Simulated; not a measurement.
**Cost against accuracy in the optics of H2CClF**

How far do the settings move the optical read-outs of H2CClF?

Calculated with an electronic-structure code; DFT, PBEsol, plane-wave PAW, default files, scalar-relativistic, independent-particle optical response without local fields.

### 1. Starting point

Symmetry: P2_1, No. 4, monoclinic system. The conventional cell has a = 5.021 Å, b = 4.148 Å, c = 6.768 Å, α = 90.00°, β = 108.21°, γ = 90.00°. Cl has 1 C at 1.79 Å nearest. F has 1 C at 1.37 Å nearest. Nearest to C lie 2 H at 1.08 to 1.10 Å and 1 F at 1.37 Å and 1 Cl at 1.79 Å. Nearest to H lie 1 C at 1.08 Å. Nearest to H lie 1 C at 1.10 Å. Farther neighbours and most contacts between anions are not listed.

### 2. Spectrum

With the density converged, the vertical transitions are summed over the zone.

Contents of input.yaml:

```yaml
crystal:
  lattice:
    - [5.0206, 0.0, 0.0]
    - [0.0, 4.1477, 0.0]
    - [-2.1143188253, 0.0, 6.4288463713]
  atoms:
    - { symbol: Cl, position: [0.8301, 0.5061, 0.6339] }
    - { symbol: Cl, position: [0.1699, 0.0061, 0.3661] }
    - { symbol: F, position: [0.7372, 0.4575, 0.986] }
    - { symbol: F, position: [0.2628, 0.9575, 0.014] }
    - { symbol: C, position: [0.6494, 0.6398, 0.8084] }
    - { symbol: C, position: [0.3506, 0.1398, 0.1916] }
    - { symbol: H, position: [0.428, 0.606, 0.735] }
    - { symbol: H, position: [0.572, 0.106, 0.265] }
    - { symbol: H, position: [0.708, 0.8911, 0.85] }
    - { symbol: H, position: [0.292, 0.3911, 0.15] }
kpoints:
  mp_grid: { grid: [5, 6, 4] }
scf:
  occupations: { method: fixed }
hamiltonian:
  xc: pbesol
  pseudopotentials: { kind: paw }
output:
  optics:
    e_range: [0, 14]
    de: 0.05
    sigma: 0.1
    nscf_kmesh: { grid: [6, 6, 4] }
    bands: { spectra_wanted_up_to: 14 }
```

Command:

```console
dft run input.yaml --threads 4 --pin off --max-ram 8192MiB --backend cpu --events-out ev --progress --plain --runs-dir out
```

Numbers of over 12 decimals in the logs are rounded to 6 here.

The log of the run:

```text
[...]
Crystal: 10 atoms, lattice volume = 133.874 Å³
Basis set: ecut = 420 eV, 2603 PW (Γ)
Bands: 30, of which v1, the nominal top of the filled ones, is band 20 counted from 1 (19 counted from 0)
[...]
Space group: P21 (ITA 4), of the structure as read, at distance tolerance 5.1e-5 Å
k-points: 44 of 120 (time reversal used)
[...]
preconditioner: auto → Resta (q_TF=auto, 2.231 Å⁻¹)  ε∞=2.9  [insulator: Δε(μ)=5.951 eV  Ē_g=13.929 eV  n_scr=26 (ndim 8)  ℏωp=19.3 eV  f_vac=0.110  ε∞_Penn≈2.9]
[...]
SCF 1 converged in 10 iterations: F = -4278.963034 eV  dr2 = 3.54e-12
[...]
SCF converged after 10 iterations
Free energy (F): -4278.963034 eV
[...]
Fermi energy:    -0.674881 eV
[...]
(head of the table of spectra)
# eps_inf(xx yy zz) = 2.630891 2.397988 2.673663
# eps_inf_bands = all
# eps_inf_summed_bands(xx yy zz) = 2.558013 2.326575 2.607655
# eps_inf_completed(xx yy zz) = 2.630891 2.397988 2.673663
# k_sum = mesh_cells
# eps2_relative_error = 0.0009
# eps_inf_relative_error = 0.0043
# f_sum_n_eff(xx yy zz) = 22.573020 23.140960 24.005924 of n_electrons = 40.000000
# f_sum_n_eff_momentum_only(xx yy zz) = 28.330368 28.396921 29.694080
# n_bands = 54
# n_bands_set_by = photon_energy
# valid_up_to_ev = 21.471218
# evaluated_top_ev = 47.500000
# all_electron_strengths = true
# band_completion = completed
# lanczos_steps = 8
# wanted_up_to_ev = 14.000000
# change_inside_cells = 0.0004 (estimated)
```

Wall time 81 s (4 threads of Intel Xeon at 2.50GHz (Skylake/Cascade Lake), shared host); peak memory 1.5 GiB; 5.3 min of CPU time.

Read-outs, printed or worked out from the files:

| Quantity | Value |
| --- | --- |
| electronic dielectric constant ε∞, mean over x, y and z (by symmetry where fewer were run) | 2.568 |
| absorption onset, first axis (α over 10⁴ cm⁻¹, or the direct gap if that lies higher) | 6.010 eV |
| main peak of Im epsilon, first axis | 8.197 eV |
| least direct gap on the mesh | 5.957 eV |
| bands summed | 54 |
| spectra valid up to | 21.47 eV |
| program's estimate of the k-sum error in Im epsilon | 0.09 % |
| electrons in the f-sum | 22.57 |

The Im ε has structure finer than the step of the table below, so its rows give means over 0.5 eV, whole bins alone (the curve runs from 0 to 14 eV). Peaks (eV: height): E ∥ x 6.75: 2.30, 7.30: 1.58, 8.20: 5.68, 9.50: 3.21, 11.55: 5.50; E ∥ y 8.35: 1.96, 10.20: 2.44, 11.40: 5.39, 13.65: 3.42; E ∥ z 7.25: 2.28, 8.25: 7.02, 11.45: 3.48, 13.30: 3.83.

The Im ε by photon energy; means over each step:

```
photon energy (eV)  E ∥ x  E ∥ y   E ∥ z
               5.5      0      0       0
               6.0  0.288  0.113  0.0226
               6.5   1.15  0.775   0.465
               7.0   1.30  0.706    1.59
               7.5   1.04  0.888    1.10
               8.0   3.65   1.15    4.25
               8.5   4.41   1.61    5.57
               9.0   2.05   1.14    2.11
               9.5   2.84   1.64    1.87
              10.0   2.00   2.26    1.85
              10.5   1.57   1.76    1.41
              11.0   3.91   2.40    2.74
              11.5   4.79   3.85    3.23
              12.0   1.80   2.43    1.99
              12.5   1.96   2.05    2.19
              13.0   1.78   2.16    2.72
              13.5   1.82   3.04    3.57
```

### 3. Scissors of 0.4 eV

The gap is opened by hand; the transitions move up and the static response falls.

Edit input.yaml of step 2 so:

```diff
@@ -28,2 +28,3 @@
     sigma: 0.1
+    scissors: 0.4
     nscf_kmesh: { grid: [6, 6, 4] }
```

The log of the run:

```text
[...]
Crystal: 10 atoms, lattice volume = 133.874 Å³
Basis set: ecut = 420 eV, 2603 PW (Γ)
Bands: 30, of which v1, the nominal top of the filled ones, is band 20 counted from 1 (19 counted from 0)
[...]
k-points: 44 of 120 (time reversal used)
[...]
SCF 1 converged in 10 iterations: F = -4278.963034 eV  dr2 = 3.54e-12
[...]
SCF converged after 10 iterations
Free energy (F): -4278.963034 eV
[...]
Fermi energy:    -0.674881 eV
[...]
(head of the table of spectra)
# eps_inf(xx yy zz) = 2.572591 2.353053 2.614796
# eps_inf_bands = all
# eps_inf_summed_bands(xx yy zz) = 2.494802 2.275643 2.542753
# eps_inf_completed(xx yy zz) = 2.572591 2.353053 2.614796
# k_sum = mesh_cells
# eps2_relative_error = 0.0009
# eps_inf_relative_error = 0.0045
# f_sum_n_eff(xx yy zz) = 22.199512 22.708794 23.581389 of n_electrons = 40.000000
# f_sum_n_eff_momentum_only(xx yy zz) = 27.931656 27.912297 29.247985
# n_bands = 52
# n_bands_set_by = photon_energy
# valid_up_to_ev = 21.240429
# evaluated_top_ev = 47.000000
# all_electron_strengths = true
# band_completion = completed
# lanczos_steps = 8
# wanted_up_to_ev = 14.000000
# change_inside_cells = 0.0004 (estimated)
```

Elapsed: 82 s, on 4 threads; peak memory 1.5 GiB; 5.3 min of CPU time.

This step gave:

- electronic dielectric constant ε∞, mean over x, y and z (by symmetry where fewer were run): 2.513
- absorption onset, first axis (α over 10⁴ cm⁻¹, or the direct gap if that lies higher): 6.408 eV
- main peak of Im epsilon, first axis: 8.597 eV
- least direct gap on the mesh: 6.357 eV
- bands summed: 52
- spectra valid up to: 21.24 eV
- electrons in the f-sum: 22.20

The Im ε, E ∥ x has structure finer than the step of the table below, so its rows give means over 0.5 eV, whole bins alone (the curve runs from 0 to 14 eV). Peaks (eV: height): base run 6.75: 2.30, 7.30: 1.58, 8.20: 5.68, 9.50: 3.21, 11.55: 5.50; scissors of 0.4 eV 7.15: 2.30, 7.70: 1.58, 8.60: 5.68, 9.90: 3.21, 11.95: 5.50.

The runs together, line E ∥ x. The Im ε, E ∥ x by photon energy; means over each step:

| photon energy (eV) | base run | scissors of 0.4 eV |
| --- | --- | --- |
| 5.5 | 0 | 0 |
| 6.0 | 0.288 | 3.9e-5 |
| 6.5 | 1.15 | 0.473 |
| 7.0 | 1.30 | 1.39 |
| 7.5 | 1.04 | 1.18 |
| 8.0 | 3.65 | 1.11 |
| 8.5 | 4.41 | 4.32 |
| 9.0 | 2.05 | 3.83 |
| 9.5 | 2.84 | 2.09 |
| 10.0 | 2.00 | 2.77 |
| 10.5 | 1.57 | 1.87 |
| 11.0 | 3.91 | 1.90 |
| 11.5 | 4.79 | 4.15 |
| 12.0 | 1.80 | 4.36 |
| 12.5 | 1.96 | 1.75 |
| 13.0 | 1.78 | 1.89 |
| 13.5 | 1.82 | 1.83 |

ε∞ goes from 2.57 to 2.51, the least direct gap goes from 5.96 to 6.36 eV, the onset goes from 6.01 to 6.41 eV and the main peak goes from 8.20 to 8.60 eV, at about the same cost.

### 4. Scissors of 0.8 eV

A scissors shift moves all empty bands up rigidly, as a cheap stand-in for the quasiparticle correction.

Edit input.yaml of step 3 so:

```diff
@@ -28,3 +28,3 @@
     sigma: 0.1
-    scissors: 0.4
+    scissors: 0.8
     nscf_kmesh: { grid: [6, 6, 4] }
```

The log of the run:

```text
[...]
Crystal: 10 atoms, lattice volume = 133.874 Å³
Basis set: ecut = 420 eV, 2603 PW (Γ)
Bands: 30, of which v1, the nominal top of the filled ones, is band 20 counted from 1 (19 counted from 0)
[...]
k-points: 44 of 120 (time reversal used)
[...]
SCF 1 converged in 10 iterations: F = -4278.963034 eV  dr2 = 3.54e-12
[...]
SCF converged after 10 iterations
Free energy (F): -4278.963034 eV
[...]
Fermi energy:    -0.674881 eV
[...]
(head of the table of spectra)
# eps_inf(xx yy zz) = 2.518799 2.311206 2.560364
# eps_inf_bands = all
# eps_inf_summed_bands(xx yy zz) = 2.438697 2.230877 2.485322
# eps_inf_completed(xx yy zz) = 2.518799 2.311206 2.560364
# k_sum = mesh_cells
# eps2_relative_error = 0.0009
# eps_inf_relative_error = 0.0046
# f_sum_n_eff(xx yy zz) = 22.002645 22.476981 23.354204 of n_electrons = 40.000000
# f_sum_n_eff_momentum_only(xx yy zz) = 27.723384 27.640066 29.005843
# n_bands = 51
# n_bands_set_by = photon_energy
# valid_up_to_ev = 20.853551
# evaluated_top_ev = 46.900000
# all_electron_strengths = true
# band_completion = completed
# lanczos_steps = 8
# wanted_up_to_ev = 14.000000
# change_inside_cells = 0.0005 (estimated)
```

Elapsed: 93 s, on 4 threads; peak memory 1.5 GiB.

Read-outs, printed or worked out from the files:

| Item | Value |
| --- | --- |
| electronic dielectric constant ε∞, mean over x, y and z (by symmetry where fewer were run) | 2.463 |
| absorption onset, first axis (α over 10⁴ cm⁻¹, or the direct gap if that lies higher) | 6.806 eV |
| main peak of Im epsilon, first axis | 8.997 eV |
| least direct gap on the mesh | 6.757 eV |
| bands summed | 51 |
| spectra valid up to | 20.85 eV |
| electrons in the f-sum | 22.00 |

The Im ε, E ∥ x has structure finer than the step of the table below, so its rows give means over 0.5 eV, whole bins alone (the curve runs from 0 to 14 eV). Peaks (eV: height): base run 6.75: 2.30, 7.30: 1.58, 8.20: 5.68, 9.50: 3.21, 11.55: 5.50; scissors of 0.8 eV 7.55: 2.30, 8.10: 1.58, 9.00: 5.68, 10.30: 3.21, 12.35: 5.50.

The runs together, line E ∥ x. Table of Im ε, E ∥ x by photon energy; means over each step:

```csv
photon energy (eV),base run,scissors of 0.8 eV
5.5,0,0
6.0,0.288,0
6.5,1.15,9.5e-4
7.0,1.30,0.620
7.5,1.04,1.50
8.0,3.65,1.16
8.5,4.41,1.39
9.0,2.05,4.89
9.5,2.84,3.14
10.0,2.00,2.28
10.5,1.57,2.60
11.0,3.91,1.72
11.5,4.79,2.41
12.0,1.80,4.35
12.5,1.96,3.71
13.0,1.78,1.84
13.5,1.82,1.80
```

ε∞ goes from 2.57 to 2.46, the least direct gap goes from 5.96 to 6.76 eV, the onset goes from 6.01 to 6.81 eV and the main peak goes from 8.20 to 9.00 eV, at about the same cost.

### 5. Scissors of 1.2 eV

Edit input.yaml of step 4 so:

```diff
@@ -28,3 +28,3 @@
     sigma: 0.1
-    scissors: 0.8
+    scissors: 1.2
     nscf_kmesh: { grid: [6, 6, 4] }
```

The log of the run:

```text
[...]
Crystal: 10 atoms, lattice volume = 133.874 Å³
Basis set: ecut = 420 eV, 2603 PW (Γ)
Bands: 30, of which v1, the nominal top of the filled ones, is band 20 counted from 1 (19 counted from 0)
[...]
k-points: 44 of 120 (time reversal used)
[...]
SCF 1 converged in 10 iterations: F = -4278.963034 eV  dr2 = 3.54e-12
[...]
SCF converged after 10 iterations
Free energy (F): -4278.963034 eV
[...]
Fermi energy:    -0.674881 eV
[...]
(head of the table of spectra)
# eps_inf(xx yy zz) = 2.468963 2.272172 2.509751
# eps_inf_bands = all
# eps_inf_summed_bands(xx yy zz) = 2.386222 2.188656 2.431751
# eps_inf_completed(xx yy zz) = 2.468963 2.272172 2.509751
# k_sum = mesh_cells
# eps2_relative_error = 0.0010
# eps_inf_relative_error = 0.0047
# f_sum_n_eff(xx yy zz) = 21.793897 22.231277 23.124715 of n_electrons = 40.000000
# f_sum_n_eff_momentum_only(xx yy zz) = 27.501973 27.366763 28.764268
# n_bands = 50
# n_bands_set_by = photon_energy
# valid_up_to_ev = 20.781691
# evaluated_top_ev = 46.900000
# all_electron_strengths = true
# band_completion = completed
# lanczos_steps = 8
# wanted_up_to_ev = 14.000000
# change_inside_cells = 0.0005 (estimated)
```

Elapsed: 96 s, on 4 threads; peak memory 1.5 GiB; 5.6 min of CPU time.

Read-outs, printed or worked out from the files:

| Item | Value |
| --- | --- |
| electronic dielectric constant ε∞, mean over x, y and z (by symmetry where fewer were run) | 2.417 |
| absorption onset, first axis (α over 10⁴ cm⁻¹, or the direct gap if that lies higher) | 7.204 eV |
| main peak of Im epsilon, first axis | 9.397 eV |
| least direct gap on the mesh | 7.157 eV |
| bands summed | 50 |
| spectra valid up to | 20.78 eV |
| program's estimate of the k-sum error in Im epsilon | 0.1 % |
| electrons in the f-sum | 21.79 |

The Im ε, E ∥ x has structure finer than the step of the table below, so its rows give means over 0.25 eV, whole bins alone (the curve runs from 0 to 14 eV). Peaks (eV: height): base run 6.750: 2.30, 7.300: 1.58, 8.200: 5.68, 9.500: 3.21, 11.550: 5.50; scissors of 1.2 eV 7.950: 2.30, 8.500: 1.58, 9.400: 5.68, 10.700: 3.21, 12.750: 5.50.

The runs together, line E ∥ x. The Im ε, E ∥ x by photon energy; means over each step:

```csv
photon energy (eV),base run,scissors of 1.2 eV
5.75,2.5e-4,0
6.00,0.141,0
6.25,0.881,0
6.50,0.906,0
6.75,1.96,0
7.00,0.948,0.00116
7.25,1.39,0.285
7.50,0.831,0.885
7.75,1.50,1.09
8.00,3.54,1.89
8.25,5.40,0.924
8.50,4.71,1.40
8.75,2.62,0.755
9.00,1.82,1.85
9.25,2.43,4.10
9.50,3.07,5.40
9.75,2.41,4.27
10.00,1.95,2.38
10.25,1.71,1.87
10.50,1.33,2.58
10.75,2.72,3.05
11.00,4.05,2.25
11.25,4.35,1.94
11.50,5.20,1.58
11.75,3.22,1.43
12.00,1.60,3.12
12.25,1.93,4.13
12.50,2.00,4.47
12.75,1.72,5.21
13.00,1.75,2.56
13.25,1.94,1.64
13.50,1.86,1.99
13.75,1.58,1.96
```

ε∞ goes from 2.57 to 2.42, the least direct gap goes from 5.96 to 7.16 eV, the onset goes from 6.01 to 7.20 eV and the main peak goes from 8.20 to 9.40 eV, at about the same cost.

### 6. Scissors of 1.6 eV

Edit input.yaml of step 5 so:

```diff
@@ -28,3 +28,3 @@
     sigma: 0.1
-    scissors: 1.2
+    scissors: 1.6
     nscf_kmesh: { grid: [6, 6, 4] }
```

The log of the run:

```text
[...]
Crystal: 10 atoms, lattice volume = 133.874 Å³
Basis set: ecut = 420 eV, 2603 PW (Γ)
Bands: 30, of which v1, the nominal top of the filled ones, is band 20 counted from 1 (19 counted from 0)
[...]
k-points: 44 of 120 (time reversal used)
[...]
SCF 1 converged in 10 iterations: F = -4278.963034 eV  dr2 = 3.54e-12
[...]
SCF converged after 10 iterations
Free energy (F): -4278.963034 eV
[...]
Fermi energy:    -0.674881 eV
[...]
(head of the table of spectra)
# eps_inf(xx yy zz) = 2.422439 2.235536 2.462640
# eps_inf_bands = all
# eps_inf_summed_bands(xx yy zz) = 2.337128 2.148675 2.381074
# eps_inf_completed(xx yy zz) = 2.422439 2.235536 2.462640
# k_sum = mesh_cells
# eps2_relative_error = 0.0010
# eps_inf_relative_error = 0.0043
# f_sum_n_eff(xx yy zz) = 21.579630 21.978382 22.873746 of n_electrons = 40.000000
# f_sum_n_eff_momentum_only(xx yy zz) = 27.272746 27.081710 28.499906
# n_bands = 49
# n_bands_set_by = photon_energy
# valid_up_to_ev = 21.099417
# evaluated_top_ev = 46.900000
# all_electron_strengths = true
# band_completion = completed
# lanczos_steps = 9
# wanted_up_to_ev = 14.000000
# change_inside_cells = 0.0005 (estimated)
```

Run time: 90 s. Hardware: 4 threads; peak memory 1.4 GiB; 5.4 min of CPU time.

This step gave:

* electronic dielectric constant ε∞, mean over x, y and z (by symmetry where fewer were run): 2.374
* absorption onset, first axis (α over 10⁴ cm⁻¹, or the direct gap if that lies higher): 7.603 eV
* main peak of Im epsilon, first axis: 9.797 eV
* least direct gap on the mesh: 7.557 eV
* bands summed: 49
* spectra valid up to: 21.10 eV
* electrons in the f-sum: 21.58

The Im ε, E ∥ x has structure finer than the step of the table below, so its rows give means over 0.5 eV, whole bins alone (the curve runs from 0 to 14 eV). Peaks (eV: height): base run 6.75: 2.30, 7.30: 1.58, 8.20: 5.68, 9.50: 3.21, 11.55: 5.50; scissors of 1.6 eV 8.35: 2.30, 8.90: 1.58, 9.80: 5.68, 11.10: 3.21, 13.15: 5.50.

The runs together, line E ∥ x. Table of Im ε, E ∥ x by photon energy; means over each step:

```
photon energy (eV)  base run  scissors of 1.6 eV
               5.5         0                   0
               6.0     0.288                   0
               6.5      1.15                   0
               7.0      1.30                   0
               7.5      1.04              0.0994
               8.0      3.65               0.937
               8.5      4.41                1.43
               9.0      2.05                1.09
               9.5      2.84                2.74
              10.0      2.00                4.96
              10.5      1.57                2.16
              11.0      3.91                2.79
              11.5      4.79                2.13
              12.0      1.80                1.50
              12.5      1.96                3.51
              13.0      1.78                4.83
              13.5      1.82                2.24
```

ε∞ goes from 2.57 to 2.37, the least direct gap goes from 5.96 to 7.56 eV, the onset goes from 6.01 to 7.60 eV and the main peak goes from 8.20 to 9.80 eV, at about the same cost.

(Continued in part 2 of 2.)

[Logs are printed without paths, hosts, clocks, repeated set-up lines and the standing remarks that a program may print on its own settings, such as how far it seeks lower states.]

[Hosts, paths, dates, database ids (printed as entryN), source tags and the programs' standing remarks are cut or masked in the printed files.]
